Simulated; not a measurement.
# Polarisability and absorbance of two-dimensional CuS (model structure)

Aim: how much light one layer of CuS (model structure) absorbs, and at which energies. The structure is a model built here, which may or may not match a known phase.

Main program and level: unnamed code; DFT, PBE, plane-wave PAW, default files, scalar-relativistic, independent-particle optical response without local fields.

**1. Set-up**

The cell holds 4 atoms: 2 Cu and 2 S. Cell: a = 3.572 Å, b = 3.572 Å, c = 29.503 Å, α = 90.0°, β = 90.0°, γ = 90.0°. All Se replaced by S in a single layer of CuSe. Vacuum lies along c. The height across the vacuum is the one that the program set for its solve, not the one typed.

**2. Relaxation**

Spectra hang on bond lengths, so the cell is first brought to its minimum.

This step: DFT, PBE, plane-wave PAW, default files, scalar-relativistic, relaxation.

input.yaml reads:

```yaml
crystal:
  lattice:
    - [3.57237031, 0.0, 0.0]
    - [0.0, 3.57237031, 0.0]
    - [0.0, 0.0, 19.01288089]
  atoms:
    - { symbol: Cu, position: [0.5, 0.0, 0.5] }
    - { symbol: Cu, position: [0.0, 0.5, 0.5] }
    - { symbol: S, position: [0.0, 0.0, 0.57498802] }
    - { symbol: S, position: [0.5, 0.5, 0.42501198] }
  periodic: [true, true, false]
kpoints:
  mp_grid: { grid: [8, 8, 1] }
scf:
  occupations: { method: fermi_dirac, width: 0.05 }
hamiltonian:
  xc: pbe
  pseudopotentials: { kind: paw }
output:
  forces: true
  stress: true
relax:
  f_tol: 0.02
  max_steps: 50
  cell: {}
```

Launch:

```bash
$ dft run input.yaml --threads 4 --pin off --max-ram 8192MiB --backend cpu --events-out ev --progress --plain --runs-dir out
```

Numbers of over 12 decimals in the logs are rounded to 6 here.

Output:

```text
Warning: crystal.periodic: the lattice vector that does not repeat stood 0.000° off the slab's normal, 19.013 Å along it as the deck builds it. The run solves the slab on a vector along the normal, 29.503 Å long, with every atom where it was (on the deck's vector they left 16.16 Å outside them, and the widest stretch free of ions among them is 1.43 Å). A fractional position that the run reports is one of the run's ce [...]
crystal.periodic: the lattice vector that does not repeat stood 0.000° off the slab's normal, 19.013 Å along it as the deck builds it. The run solves the slab on a vector along the normal, 29.503 Å long, with every atom where it was (on the deck's vector they left 16.16 Å outside them, and the widest stretch free of ions among them is 1.43 Å). A fractional position that the run reports is one of the run's cell, which [...]
Engine: dft, x86_64-unknown-linux-gnu
Pseudopotentials: kind: paw
Pseudopotential: Cu, paw, valence charge 19, recommended cutoff 420 eV (normal), Cu.paw
Pseudopotential: S, paw, valence charge 6, recommended cutoff 420 eV (normal), S.paw
Functional definition: PBE
  parameter kappa = 0.804
  parameter beta = 0.066725
  exchange = pbe_x(kappa = kappa, mu = beta*pi^2/3)
  correlation = pbe_c(beta = beta)
Crystal: 4 atoms, lattice volume = 376.512 Å³
Basis set: ecut = 420 eV, 7287 PW (Γ), exchange–correlation on 48×48×400 points (8 copies of the dense FFT grid, shifted against one another)
Bands: 30, of which v1, the nominal top of the filled ones, is band 25 counted from 1 (24 counted from 0)
Symmetry: 16 space group operations
Space group: P4/nmm (ITA 129), of the structure as read, at distance tolerance 7.2e-5 Å
k-points: 15 of 64
Non-local potential: Cu, projectors of the file, l = 0: 3, l = 1: 2, l = 2: 3, l = 3: 1
Non-local potential: S, projectors of the file, l = 0: 2, l = 1: 2, l = 2: 2
PAW form: soft (Blöchl's): semilocal exchange-correlation on the pseudo side does not see the compensation charge
PAW one-centre angular grid: Cu, 590 points (default); XC on 64 Gauss nodes
PAW one-centre angular grid: S, 110 points (default); XC on 64 Gauss nodes
Initial density: superposition of atomic densities (neutral atoms: chi_scale 0, normalization atom), corrected by the library's trained network
Initial wavefunctions: pseudopotential atomic-orbital guess
Functional: x = pbe(κ = 0.804, μ = 0.219515), c = pbe(β = 0.066725)
SCF iter   1: F=—  HF=-15054.460465 eV  |F-HF|=—  |Δ(HF+E_count)|=         —  Δρ=1.62e-3  dr2=1.78e-2  ethr=1.77e-3  ⟨swp⟩=15.2  Hψ=3367  notcnv=0
preconditioner: auto → LDOS  [insulator: Δε(μ)=0.138 eV  Ē_g=8.854 eV  σ=0.050 eV  W_gap=0.60  n_scr=46 (ndim 8)  ℏωp=11.2 eV  f_vac=0.793  D(μ)=3.56/eV (n_scr^D=12)  ε∞_Penn≈2.6  β→1.0]
SCF iter   2: F=—  HF=-15054.461442 eV  |F-HF|=—  |Δ(HF+E_count)|=   9.77e-4  Δρ=1.53e-3  dr2=6.47e-3  ethr=3.56e-5  ⟨swp⟩=3.9  Hψ=1359  notcnv=0
SCF iter   3: F=—  HF=-15054.460297 eV  |F-HF|=—  |Δ(HF+E_count)|=   1.14e-3  Δρ=5.05e-4  dr2=1.27e-3  ethr=1.29e-5  ⟨swp⟩=3.2  Hψ=1107  notcnv=0
SCF iter   4: F=—  HF=-15054.460164 eV  |F-HF|=—  |Δ(HF+E_count)|=   1.33e-4  Δρ=4.61e-4  dr2=8.24e-4  ethr=2.53e-6  ⟨swp⟩=2.3  Hψ=850  notcnv=0
SCF iter   5: F=—  HF=-15054.460106 eV  |F-HF|=—  |Δ(HF+E_count)|=   5.81e-5  Δρ=3.71e-4  dr2=4.16e-4  ethr=1.65e-6  ⟨swp⟩=1.9  Hψ=661  notcnv=0
SCF iter   6: F=—  HF=-15054.460078 eV  |F-HF|=—  |Δ(HF+E_count)|=   2.81e-5  Δρ=1.59e-4  dr2=7.13e-5  ethr=8.32e-7  ⟨swp⟩=2.4  Hψ=652  notcnv=0
SCF iter   7: F=—  HF=-15054.460156 eV  |F-HF|=—  |Δ(HF+E_count)|=   7.80e-5  Δρ=2.19e-5  dr2=3.20e-6  ethr=1.43e-7  ⟨swp⟩=3.1  Hψ=934  notcnv=0
SCF iter   8: F=—  HF=-15054.460160 eV  |F-HF|=—  |Δ(HF+E_count)|=   4.14e-6  Δρ=1.53e-5  dr2=6.77e-7  ethr=6.41e-9  ⟨swp⟩=3.0  Hψ=867  notcnv=0
SCF iter   9: F=-15054.460161 eV  HF=-15054.460161 eV  |F-HF|=1.72e-8  |Δ(HF+E_count)|=   6.60e-7  Δρ=1.57e-6  dr2=5.88e-9  ethr=2.00e-10  ⟨swp⟩=5.1  Hψ=2466  notcnv=0
SCF 1 converged in 9 iterations: F = -15054.460161 eV  dr2 = 5.88e-9
  greatest PAW one-centre occupation: 1.000 electrons in one spin orbital (limit 2), on the Cu atom at site 1 (counted from 0), in its partial waves of l = 0
relax step   1: F+E_penalty+E_count = -15054.46016087 eV  Δ(F+E_penalty+E_count) = +0.000e0 eV  max|allowed force component| = 4.588e-1 eV/Å  Δτ_max = 0.0000 Å  P = +3.190 N/m  Ω = 376.512 Å³  fix = [c, alpha, beta]  reactions: c +0.000 N/m  (9 SCF iters, dr2 threshold 1.00e-7 eV, accepted)
Crystal: 4 atoms, lattice volume = 384.909 Å³
Basis set: ecut = 420 eV, 7475 PW (Γ), exchange–correlation on 48×48×400 points (8 copies of the dense FFT grid, shifted against one another)
Initial density: handed on by an earlier stage of this run
Initial wavefunctions: those handed on with the density
iter 1 solved again at ethr=4.63e-5 eV; its pass at ethr=3.10e-3 eV (dr2=2.31e-2 eV) is discarded
SCF iter   1: F=—  HF=-15054.508526 eV  |F-HF|=—  |Δ(HF+E_count)|=         —  Δρ=2.81e-3  dr2=2.35e-2  ethr=4.63e-5  ⟨swp⟩=2.1  Hψ=2747  notcnv=0
preconditioner: auto → LDOS  [metal: Δε(μ)=0.059 eV  Ē_g=8.796 eV  σ=0.050 eV  W_gap=0.28  n_scr=54 (ndim 8)  ℏωp=11.0 eV  f_vac=0.795  D(μ)=5.37/eV (n_scr^D=14)  β→1.0]
SCF iter   2: F=—  HF=-15054.505158 eV  |F-HF|=—  |Δ(HF+E_count)|=   3.37e-3  Δρ=8.99e-4  dr2=8.64e-3  ethr=4.63e-5  ⟨swp⟩=2.4  Hψ=745  notcnv=0
SCF iter   3: F=—  HF=-15054.505494 eV  |F-HF|=—  |Δ(HF+E_count)|=   3.35e-4  Δρ=1.82e-3  dr2=1.01e-2  ethr=1.73e-5  ⟨swp⟩=3.7  Hψ=1138  notcnv=0
SCF iter   4: F=—  HF=-15054.503839 eV  |F-HF|=—  |Δ(HF+E_count)|=   1.65e-3  Δρ=5.58e-4  dr2=1.30e-3  ethr=1.73e-5  ⟨swp⟩=2.4  Hψ=654  notcnv=0
SCF iter   5: F=—  HF=-15054.504575 eV  |F-HF|=—  |Δ(HF+E_count)|=   7.36e-4  Δρ=2.11e-4  dr2=1.83e-4  ethr=2.60e-6  ⟨swp⟩=2.1  Hψ=676  notcnv=0
SCF iter   6: F=—  HF=-15054.504674 eV  |F-HF|=—  |Δ(HF+E_count)|=   9.85e-5  Δρ=5.96e-5  dr2=1.14e-5  ethr=3.65e-7  ⟨swp⟩=2.5  Hψ=750  notcnv=0
SCF iter   7: F=—  HF=-15054.504678 eV  |F-HF|=—  |Δ(HF+E_count)|=   4.27e-6  Δρ=1.12e-5  dr2=5.13e-7  ethr=2.27e-8  ⟨swp⟩=2.7  Hψ=827  notcnv=0
SCF iter   8: F=-15054.504679 eV  HF=-15054.504679 eV  |F-HF|=7.47e-9  |Δ(HF+E_count)|=   4.68e-7  Δρ=4.37e-6  dr2=6.85e-8  ethr=8.00e-10  ⟨swp⟩=6.2  Hψ=2098  notcnv=0
SCF 2 converged in 8 iterations: F = -15054.504679 eV  dr2 = 6.85e-8
[...]
SCF iter   4: F=—  HF=-15054.570019 eV  |F-HF|=—  |Δ(HF+E_count)|=   2.01e-2  Δρ=1.58e-3  dr2=1.07e-2  ethr=1.35e-4  ⟨swp⟩=2.1  Hψ=834  notcnv=0
SCF iter   5: F=—  HF=-15054.573574 eV  |F-HF|=—  |Δ(HF+E_count)|=   3.55e-3  Δρ=7.77e-4  dr2=2.31e-3  ethr=2.14e-5  ⟨swp⟩=2.5  Hψ=702  notcnv=0
SCF iter   6: F=—  HF=-15054.573606 eV  |F-HF|=—  |Δ(HF+E_count)|=   3.25e-5  Δρ=9.97e-5  dr2=2.70e-5  ethr=4.63e-6  ⟨swp⟩=2.6  Hψ=759  notcnv=0
SCF iter   7: F=—  HF=-15054.573585 eV  |F-HF|=—  |Δ(HF+E_count)|=   2.13e-5  Δρ=4.11e-5  dr2=8.57e-6  ethr=5.40e-8  ⟨swp⟩=3.3  Hψ=1073  notcnv=0
SCF iter   8: F=—  HF=-15054.573585 eV  |F-HF|=—  |Δ(HF+E_count)|=   3.84e-7  Δρ=8.68e-6  dr2=4.03e-7  ethr=1.71e-8  ⟨swp⟩=2.7  Hψ=773  notcnv=0
SCF iter   9: F=-15054.573585 eV  HF=-15054.573585 eV  |F-HF|=2.20e-8  |Δ(HF+E_count)|=   2.67e-7  Δρ=1.95e-6  dr2=2.57e-8  ethr=8.00e-10  ⟨swp⟩=6.0  Hψ=1994  notcnv=0
SCF 3 converged in 9 iterations: F = -15054.573585 eV  dr2 = 2.57e-8
relax step   3: F+E_penalty+E_count = -15054.57358544 eV  Δ(F+E_penalty+E_count) = -6.891e-2 eV  max|allowed force component| = 3.289e-1 eV/Å  Δτ_max = 0.0465 Å  P = +0.325 N/m  Ω = 410.420 Å³  energy of the carried Pulay correction = -2.024e-3 eV  fix = [c, alpha, beta]  reactions: c +0.000 N/m  (9 SCF iters, dr2 threshold 4.00e-7 eV, accepted)
[...]
relax step   4: F+E_penalty+E_count = -15054.61118331 eV  Δ(F+E_penalty+E_count) = -3.760e-2 eV  max|allowed force component| = 2.416e-1 eV/Å  Δτ_max = 0.1284 Å  P = -1.195 N/m  Ω = 450.623 Å³  energy of the carried Pulay correction = -4.210e-3 eV  fix = [c, alpha, beta]  reactions: c -0.000 N/m  (8 SCF iters, dr2 threshold 4.00e-7 eV, accepted)
[...]
relax step   5: F+E_penalty+E_count = -15054.62396484 eV  Δ(F+E_penalty+E_count) = -1.278e-2 eV  max|allowed force component| = 1.153e-1 eV/Å  Δτ_max = 0.0189 Å  P = -0.285 N/m  Ω = 438.557 Å³  energy of the carried Pulay correction = -3.576e-3 eV  fix = [c, alpha, beta]  reactions: c -0.000 N/m  (7 SCF iters, dr2 threshold 4.00e-7 eV, accepted)
[...]
relax step   6: F+E_penalty+E_count = -15054.62546604 eV  Δ(F+E_penalty+E_count) = -1.501e-3 eV  max|allowed force component| = 9.231e-3 eV/Å  Δτ_max = 0.0158 Å  P = +0.028 N/m  Ω = 439.109 Å³  energy of the carried Pulay correction = -3.606e-3 eV  fix = [c, alpha, beta]  reactions: c +0.000 N/m  (7 SCF iters, dr2 threshold 4.00e-7 eV, accepted)
[...]
relax step   7: F+E_penalty+E_count = -15054.63224238 eV  Δ(F+E_penalty+E_count) = -6.776e-3 eV  max|allowed force component| = 7.050e-3 eV/Å  Δτ_max = 0.0000 Å  P = +0.148 N/m  Ω = 439.109 Å³  fix = [c, alpha, beta]  reactions: c +0.000 N/m  stress off target by 1.48e-1 N/m on what of the cell is left free  SCF on the basis re-selected at this cell (its energy is not comparable with the rows above)  (9 SCF iters)
[...]
relax step   8: F+E_penalty+E_count = -15054.63253728 eV  Δ(F+E_penalty+E_count) = -2.949e-4 eV  max|allowed force component| = 9.063e-4 eV/Å  Δτ_max = 0.0064 Å  P = +0.033 N/m  Ω = 441.585 Å³  energy of the carried Pulay correction = -1.256e-4 eV  fix = [c, alpha, beta]  reactions: c +0.000 N/m  (7 SCF iters, dr2 threshold 3.30e-8 eV, accepted)
iter 1 solved again at ethr=2.32e-6 eV; its pass at ethr=3.10e-3 eV (dr2=1.16e-3 eV) is discarded
SCF iter   1: F=—  HF=-15054.630716 eV  |F-HF|=—  |Δ(HF+E_count)|=         —  Δρ=5.79e-5  dr2=3.46e-7  ethr=2.32e-6  ⟨swp⟩=4.1  Hψ=4560  notcnv=0
eigensolver tolerance schedule: the retry pair's looser diagonalisation over-reported the residual by 3351.35 of it (diagonalisation noise at an unbounded share of the residual, at the tolerance the schedule requests for it); recorded, not acted on — ethr = c·dr2/N_el stays at c = 1.0e-1
preconditioner: auto → LDOS  [metal: Δε(μ)=0.032 eV  Ē_g=8.609 eV  σ=0.050 eV  W_gap=0.16  n_scr=52 (ndim 8)  ℏωp=10.3 eV  f_vac=0.809  D(μ)=4.43/eV (n_scr^D=12)  β→1.0]
SCF iter   2: F=—  HF=-15054.632657 eV  |F-HF|=—  |Δ(HF+E_count)|=   1.94e-3  Δρ=1.27e-5  dr2=4.00e-7  ethr=6.93e-10  ⟨swp⟩=5.0  Hψ=1749  notcnv=0
SCF iter   3: F=—  HF=-15054.632656 eV  |F-HF|=—  |Δ(HF+E_count)|=   8.95e-7  Δρ=2.93e-6  dr2=4.16e-8  ethr=6.93e-10  ⟨swp⟩=2.7  Hψ=915  notcnv=0
SCF iter   4: F=—  HF=-15054.632657 eV  |F-HF|=—  |Δ(HF+E_count)|=   2.95e-7  Δρ=4.56e-6  dr2=6.07e-8  ethr=8.33e-11  ⟨swp⟩=2.8  Hψ=991  notcnv=0
SCF iter   5: F=—  HF=-15054.632657 eV  |F-HF|=—  |Δ(HF+E_count)|=   1.02e-8  Δρ=2.75e-6  dr2=2.34e-8  ethr=8.33e-11  ⟨swp⟩=2.0  Hψ=664  notcnv=0
SCF iter   6: F=—  HF=-15054.632656 eV  |F-HF|=—  |Δ(HF+E_count)|=   5.25e-7  Δρ=7.21e-7  dr2=1.76e-9  ethr=4.68e-11  ⟨swp⟩=2.5  Hψ=735  notcnv=0
SCF iter   7: F=—  HF=-15054.632657 eV  |F-HF|=—  |Δ(HF+E_count)|=   5.07e-7  Δρ=1.67e-7  dr2=8.27e-11  ethr=3.52e-12  ⟨swp⟩=2.6  Hψ=765  notcnv=0
SCF iter   8: F=-15054.632657 eV  HF=-15054.632657 eV  |F-HF|=1.28e-8  |Δ(HF+E_count)|=   1.31e-7  Δρ=3.51e-8  dr2=3.34e-12  ethr=1.00e-12  ⟨swp⟩=9.5  Hψ=2935  notcnv=0
SCF 9 converged in 8 iterations: F = -15054.632657 eV  dr2 = 3.34e-12
relax step   9: F+E_penalty+E_count = -15054.63265670 eV  Δ(F+E_penalty+E_count) = -1.194e-4 eV  max|allowed force component| = 8.692e-4 eV/Å  Δτ_max = 0.0000 Å  P = +0.031 N/m  Ω = 441.585 Å³  fix = [c, alpha, beta]  reactions: c +0.000 N/m  stress off target by 3.06e-2 N/m on what of the cell is left free  SCF on the basis re-selected at this cell (its energy is not comparable with the rows above)  (8 SCF iters)
basis re-selected at this cell: Δ(F+E_penalty+E_count) = -1.194e-4 eV, ΔP = -0.002 N/m vs the last step (what re-selecting the basis moved, of the pressure what is left beyond the Pulay correction that the steps carried, after the strain that the cell walked since its last selection, with what the two solves' SCF thresholds leave and, on support functions, any second-order correction that the steps lacked; it is no m [...]
SCF converged after 8 iterations
Free energy (F): -15054.632657 eV
Harris-Foulkes:  -15054.632657 eV  (|F-HF|=1.28e-8)
Internal energy: -15054.596239 eV  (E = F + TS)
E sigma→0 (E₀):  -15054.614448 eV
Entropy (-TS):   -0.036418 eV (-9.105 meV/atom)
Fermi energy:    -5.780939 eV
--- Per-component energies (eV) ---
  E_band       = -1715.217834
  E_kinetic    = 808.390806
  E_local      = -108755.754019  (includes V_loc(G=0)·N_el)
  E_nonlocal   = 837.866862
  E_hartree    = 53354.217428
  E_xc         = -370.891233
  E_vxc        = -402.697765  (∫ρ·V_xc dr)
  E_paw        = -4525.394863  (= ΣΔE_a)
  E_vpaw       = -911.459143  (= ΣTr[D̂ρ^β])
  E_aug_tail   = 0.000573  (compensation charges beyond the density's cutoff)
  E_ewald      = 43596.968206
  E_smearing   = -0.036418  (= −TS)
  E_closure    = -0.000000  (closes the sum)
  Σ components = -15054.632657   (vs F -15054.632657, Δ=0.00e0)
--- Forces (eV/Å), atoms counted from 1 ---
  atom   1  Cu     0.00000000     0.00000000    -0.00000000
  atom   2  Cu    -0.00000000    -0.00000000     0.00000000
  atom   3  S      0.00000000     0.00000000     0.00086921
  atom   4  S     -0.00000000    -0.00000000    -0.00086921
  max |Σ_I F_I| component: 8.33e-17 eV/Å
--- 2D stress c σ (N/m, compression-positive) ---
        0.030559      -0.000000      -0.000000
       -0.000000       0.030559      -0.000000
       -0.000000      -0.000000       0.000000
  P = ½ c Tr σ = 0.0306 N/m
--- Relaxed structure (7 steps of the walk, 7 accepted, 2 SCFs on fresh bases) ---
  F+E_penalty+E_count = -15054.63265670 eV   max|allowed force component| = 8.692e-4 eV/Å   (the final SCF, on the basis selected at the relaxed cell)
  cell:  # Å, volume = 441.5847 Å³
    - [3.868782, 0, 0]
    - [0, 3.868782, 0]
    - [0, 0, 29.502953]
  atoms:
    - { symbol: Cu, position: [0.500000, 0, 0.322220] }
    - { symbol: Cu, position: [0, 0.500000, 0.322220] }
    - { symbol: S, position: [0, 0, 0.364472] }
    - { symbol: S, position: [0.500000, 0.500000, 0.279968] }
```

It took 17 s on 4 threads of Intel Xeon 6975P-C (Granite Rapids), shared host; peak memory 0.86 GiB.

With the open boundary the program solves in a cell lengthened to 29.5 Å along the normal; volumes below are of that cell.

Relaxation path:

```csv
step,energy less that of the first step (eV),largest force component (eV/Å),volume (Å³)
1,0.0000,0.4588,376.51
2,-0.0445,0.1713,384.91
3,-0.1134,0.3289,410.42
4,-0.1510,0.2416,450.62
5,-0.1638,0.1153,438.56
6,-0.1653,0.0092,439.11
7*,-0.1721,0.0070,439.11
8,-0.1724,0.0009,441.58
9*,-0.1725,0.0009,441.58
```

Relaxation steps marked * repeat the geometry before them on a plane-wave basis chosen anew for their cell, so energy and pressure can jump there.

The run keeps the 16 symmetry operations that it works with, so distortions that break them were not tested.

```csv
cell as run,before,after,change
a (Å),3.572,3.869,+8.3 %
b (Å),3.572,3.869,+8.3 %
```

The atoms that moved most (Å, along periodic axes as changes of fractional coordinates times the final cell, across vacuum about the mean position):

```csv
atom,dx,dy,dz,length
S3,0.000,0.000,-0.179,0.179
S4,0.000,0.000,0.179,0.179
```

The relaxation ends with a largest force component of 8.7e-4 eV/Å.

(Continued in part 2 of 2.)

[Logs are printed without paths, hosts, clocks, repeated set-up lines and the standing remarks that a program may print on its own settings, such as how far it seeks lower states.]

[Hosts, paths, dates, database ids (printed as entryN), source tags and the programs' standing remarks are cut or masked in the printed files.]
